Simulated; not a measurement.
# Charge state 0 of Sb_Mg in MgF2 (P4_2/mnm), part 2 of 2

How does the lattice of MgF2 (P4_2/mnm) respond to Sb_Mg at charge 0, and which states lie at the filling edge? The model is a cell of 72 host atoms with 1 Mg taken out and 1 Sb put in.

Plane-wave PAW DFT, PBEsol; relaxation and single points of a defect supercell.

So far: The structure; Geometry, PBEsol.

### Step 3. Single point on the relaxed structure

Level of this step: plane-wave PAW DFT, PBEsol; single point of a neutral defect supercell on the structure relaxed with PBEsol; PAW set soft_1.

Defect states can disperse in a cell of this size, so the energy is taken again at a 2×2×2 shifted mesh, on the relaxed structure. This run also reports how far each state near the gap is spread, and the spin density at the nuclei.

The sampling is now a 2×2×2 shifted mesh.

File q0_M1.point/input.yaml:

```yaml
crystal:
  checkpoint: "../q0_M1.relax.run"
  host: checkpoint
basis:
  ecutwfc: 420
  xc_grid: 2
hamiltonian:
  xc: pbesol
  pseudopotentials: { kind: paw, paw: { folder: soft_1 }, xc_functional: pbe }
kpoints:
  mp_grid: { grid: [2, 2, 2], shift: [0.5, 0.5, 0.5] }
magnetization:
  spin_polarized: true
  initial_magnetization: 1
  spin_locking: { lock_magnetization: hard }
scf:
  occupations: { method: fermi_dirac, width: 0.01 }
  max_iter: 100
output:
  forces: true
  eigenvalues: true
  charged_corrections:
    epsilon: [2.03, 2.03, 2.06]
    static_epsilon: [5.73, 5.73, 4.84]
    defect_position: [0.5, 0.5, 0.666667]
  eigenstates: { localisation: true }
  populations: true
  efg: {}
checkpoint:
  read: "../q0_M1.relax.run"
  write: "../q0_M1.point.run"
  compress: false
  write_wavefunctions: false
  write_every: 100000
```

Launch:

```sh
dft run input.yaml --threads 4 --pin off --max-ram 15073MiB --backend cpu --events-out ev --progress --plain --runs-dir out
```

Numbers of over 12 decimals in the logs are rounded to 6 here.

Output:

```text
[...]
crystal.checkpoint: the structure is that of <dir>, a `relax` run, at its step 18: its result, under pbesol at a charge of 0 e; 72 atoms read, 0 with a starting moment; crystal.structure_sha256 for this input is
Sb: output.efg is read without spin–orbit coupling, which moves field gradients at and beside such atoms by some per cent and up to a factor of two; PAW files take it under magnetization.noncollinear and magnetization.spin_orbit
[...]
Crystal: 72 atoms, lattice volume = 791.292 Å³
Basis set: ecut = 420 eV, 15483 PW (Γ), exchange–correlation on 128×128×128 points (8 copies of the dense FFT grid, shifted against one another)
Bands: 363, of which v1, the nominal top of the filled ones, is band 291 counted from 1 (290 counted from 0)
Symmetry: 1 space group operations
[...]
k-points: 4 of 8 (time reversal used)
[...]
Starting moments: Σ|m| = 1 μB on 72 of 72 sites; this step starts from the density that it was given
[...]
SCF iter   5: F=-88919.036529 eV  HF=-88919.036529 eV  |F-HF|=2.05e-9  |Δ(HF+E_count)|=   1.07e-8  Δρ=4.50e-7 (↑4.42e-7 ↓4.50e-7)  dr2=3.90e-9  dr2_m=4.75e-11  M=1.000 μB ∫|m|=1.036 μB  ethr=4.40e-12  ⟨swp⟩=3.5  Hψ=6630  notcnv=0
SCF 1 converged in 5 iterations: F = -88919.036529 eV  dr2 = 3.90e-9
[...]
SCF converged after 5 iterations
Magnetization: 1.0000 μB (291.0000 up, 290.0000 down)
Absolute magnetization: 1.0367 μB (∫|ρ↑−ρ↓|, with the PAW one-centre terms)
[...]
Per-site moments (μB) at R_I (Å): [(1.530886352427308e-5, 0.813970), (1.27992043791005e-5, 0.812186), (0.000318676, 0.813970), [... 69 left out ...]
Free energy (F): -88919.036529 eV
[...]
Internal energy: -88919.036529 eV  (E = F + TS)
E sigma→0 (E₀):  -88919.036529 eV
Fermi energy:    8.360104 (↑ 8.590825, ↓ 6.435904) eV
[...]
--- Forces (eV/Å), atoms counted from 1 ---
  atom   1  Mg     0.00106517     0.00138344    -0.00065785
  atom   2  Mg    -0.00037427    -0.00059919    -0.00528622
  [... 12 atoms left out ...]
  atom  15  F     -0.00186865     0.00411012     0.00457024
  [... 12 atoms left out ...]
  atom  28  F     -0.00077841    -0.00842239    -0.01822932
  [... 4 atoms left out ...]
  atom  33  F     -0.00230542     0.00534362    -0.00237890
  atom  34  F     -0.00446206    -0.00632320     0.00937328
  [... 13 atoms left out ...]
  atom  48  F      0.00228602     0.00694802    -0.00661024
  [... 5 atoms left out ...]
  atom  54  F     -0.00081916     0.00634811     0.01450517
  [... 1 atom left out ...]
  atom  56  Mg     0.00144877     0.00142111    -0.00291007
  [... 5 atoms left out ...]
  atom  62  Mg    -0.00149819    -0.00084788     0.00290766
  [... 5 atoms left out ...]
  atom  68  Sb    -0.00013595    -0.00230342     0.00207087
  [... 2 atoms left out ...]
  atom  71  F      0.00188706     0.00055728    -0.00636945
  [... 1 atom left out ...]
  max |Σ_I F_I| component: 1.87e-6 eV/Å
--- PAW observables at the nuclei: V_zz in 10²¹ V/m², potentials from the cell's mean, atoms counted from 1 ---
  [... 28 lines on atoms farther from the defect left out ...]
  atom  15  F  V_zz =    -6.359537   η = 0.4535   by run symmetry: allowed
            electrostatic potential = -735.412891 V   contact ρ = 3116.141699 e/Å³   contact ρ_s (e/Å³): all electrons +0.080131, valence +0.113331
  [... 24 lines on atoms farther from the defect left out ...]
  atom  28  F  V_zz =    -5.357575   η = 0.8526   by run symmetry: allowed
[...]
atom  33  F  V_zz =    -4.810326   η = 0.2856   by run symmetry: allowed
[...]
atom  34  F  V_zz =    +5.094603   η = 0.6769   by run symmetry: allowed
[...]
atom  48  F  V_zz =    +5.093903   η = 0.6764   by run symmetry: allowed
[...]
atom  54  F  V_zz =    -5.358930   η = 0.8503   by run symmetry: allowed
[...]
atom  56  Mg V_zz =    -1.058079   η = 0.8118   by run symmetry: allowed
[...]
atom  62  Mg V_zz =    -1.059608   η = 0.8110   by run symmetry: allowed
[...]
atom  68  Sb V_zz =   -87.405010   η = 0.0233   by run symmetry: allowed
[...]
atom  71  F  V_zz =    -6.358667   η = 0.4558   by run symmetry: allowed
[...]
--- Band table (eV; the first three rows and the last of 8) ---
[...]
[... further k-points left out ...]
--- Löwdin populations: 72 sites ---
  site symbol       q [e]    m [muB]
     0     Mg      8.3448     0.0001
     1     Mg      8.3438     0.0001
  [... 12 atoms left out ...]
    14      F      7.6616     0.0110
  [... 12 atoms left out ...]
    27      F      7.6670     0.0120
  [... 4 atoms left out ...]
    32      F      7.7733     0.0045
    33      F      7.7152     0.0447
  [... 13 atoms left out ...]
    47      F      7.7152     0.0447
  [... 5 atoms left out ...]
    53      F      7.6669     0.0119
  [... 1 atom left out ...]
    55     Mg      8.3476     0.0001
  [... 5 atoms left out ...]
    61     Mg      8.3476     0.0001
  [... 5 atoms left out ...]
    67     Sb     13.8926     0.8090
  [... 2 atoms left out ...]
    70      F      7.6616     0.0110
  [... 1 atom left out ...]
  spilling = 0.004259 (of n_electrons = 581.000000)
```

Wall time 3.4 min (4 threads of Arm Neoverse V1, shared host); peak memory 5.4 GiB; 12 min of CPU time.

Reading the cycles: dr2 is the Hartree energy of the density residual (eV), the measure of convergence; HF is the Harris–Foulkes estimate of the energy, which meets the free energy F at convergence.

Under PBEsol at a 2×2×2 shifted mesh the largest force component on this structure is 0.02 eV/Å.

From eigenstates.tsv, first k-point; energies on the run's zero. The participation number counts the atoms that a state is spread over, of 72; bands count from 0.

```tsv
spin	band	energy (eV)	occupation	participation	largest share on	share
down	284	2.217	1.00	24.6	F23	0.08
down	285	2.232	1.00	22.1	F34	0.10
down	286	2.241	1.00	26.4	F65	0.09
down	287	2.363	1.00	12.1	F34	0.15
down	288	2.474	1.00	24.1	F45	0.08
down	289	4.026	1.00	6.6	Sb68	0.29
down	290	8.851	0.00	3.8	Sb68	0.48
down	291	9.553	0.00	5.4	Sb68	0.38
down	292	9.775	0.00	7.8	Sb68	0.31
down	293	10.419	0.00	34.6	Sb68	0.13
down	294	11.460	0.00	59.2	Sb68	0.03
up	285	2.215	1.00	23.7	F45	0.08
up	286	2.234	1.00	23.3	F65	0.10
up	287	2.339	1.00	13.9	F34	0.13
up	288	2.460	1.00	27.0	F45	0.08
up	289	3.766	1.00	7.2	Sb68	0.27
up	290	7.875	1.00	3.6	Sb68	0.50
up	291	9.308	0.00	5.2	Sb68	0.39
up	292	9.541	0.00	5.7	Sb68	0.37
up	293	10.340	0.00	54.8	Sb68	0.07
up	294	11.425	0.00	57.9	F33	0.02
up	295	11.501	0.00	55.0	F5	0.03
```

Under PBEsol at the first k-point of a 2×2×2 shifted mesh, the highest filled state is spin up, spread over 4 of 72 atoms, and the lowest empty one, 0.98 eV above it, is spin down, spread over 4 of 72 atoms.

Löwdin populations of the atoms near the centre, and their excess over far atoms of the same element, which can also hold differences between inequivalent host sites (the log counts sites from 0):

```tsv
atom	distance from the centre (Å)	electrons	excess
Sb68	0.01	13.893	-
F71	2.19	7.662	-0.115
F15	2.19	7.662	-0.115
F28	2.25	7.667	-0.110
F54	2.25	7.667	-0.110
F34	2.44	7.715	-0.061
F48	2.45	7.715	-0.061
Mg56	3.17	8.348	0.003
```

The largest moments in the atoms' spheres: Sb68 0.17, F34 0.05, F48 0.05, F28 0.01, F54 0.01, F71 0.01 μB.

Contact couplings A = (2/3) μ0 ge μB gN μN ρs / (2S h), for each element's most abundant magnetic isotope:

```tsv
atom	isotope	distance from the centre (Å)	contact spin density (e/Å³)	A (MHz)
F34	19F	2.44	0.966	602.4
F48	19F	2.45	0.964	601.2
Sb68	121Sb	0.01	-3.33	-531.4
F28	19F	2.25	0.189	118.1
F54	19F	2.25	0.188	117.1
F53	19F	3.51	0.159	99.2
F33	19F	3.50	0.158	98.7
F71	19F	2.19	0.0808	50.3
F15	19F	2.19	0.0801	50.0
F51	19F	3.52	0.0762	47.5
```

From the caveats of place-levels on the PBEsol run of this state at a 2×2×2 shifted mesh, each cut to its opening words:

- charge 0 (1 μB): its alignment with the host at atomic sites is doubtful: the mean over the far sites moves by +0.0645 eV from their farther parts to their nearer, more than [...]
- charge 0 (1 μB): its displacements don't fall off away from the defect: farther atoms stand 0.02 Å off the host's places
- charge 0 (1 μB): flagged: stability check not made

### Step 4. Outcome

```json
{
  "charge": "0",
  "total moment": "1.00 μB, locked in the input",
  "energy gained in the first finished relaxation of this state as set up": "5.22 eV, from the randomly displaced start",
  "largest displacement from the ideal sites": "0.51 Å",
  "neighbours of Sb68": "F 2.19, F 2.19, F 2.25, F 2.25, F 2.45, F 2.45 Å",
  "move of Sb68 off its site": "0.00 Å",
  "highest filled state at the first k-point": "spin up, spread over 4 of 72 atoms",
  "lowest empty state at the first k-point": "0.98 eV above it, spin down, spread over 4 of 72 atoms",
  "largest contact hyperfine coupling": "602 MHz (19F, F34)"
}
```

What this shows: At charge 0 the cell relaxes by 5.22 eV from its start (a figure that depends in part on that start) in its first finished relaxation; after the last one (PBEsol) atoms stand up to 0.51 Å from the ideal sites; at the first k-point the highest filled state is spread over 4 of 72 atoms and the lowest empty one lies 0.98 eV above it. place-levels (PBEsol) holds charge 0 at 1 μB, and puts (+1/0) at 5.34 eV and (0/−1) at 6.32 eV above the valence top, with a gap of 6.89 eV. The energy fell by 5.222 eV from the randomly displaced start; against the sites as typed, F48 ends farthest off, by 0.51 Å, once the mean shift is taken out. Limits: PBEsol makes the gap too small and tends to spread out bound carriers; spin–orbit coupling, which can matter with heavy atoms, is left out.

[Logs are printed without paths, hosts, clocks, repeated set-up lines and the standing remarks that a program may print on its own settings, such as how far it seeks lower states.]

[Hosts, paths, dates, database ids (printed as entryN), source tags and the programs' standing remarks are cut or masked in the printed files.]

[A defect's name tells the site on which it was built; relaxed atoms can leave that site.]

[For some hosts the program warned that the k-mesh of the response run may be too coarse for force constants and the static dielectric constant; such warnings are not shown here.]
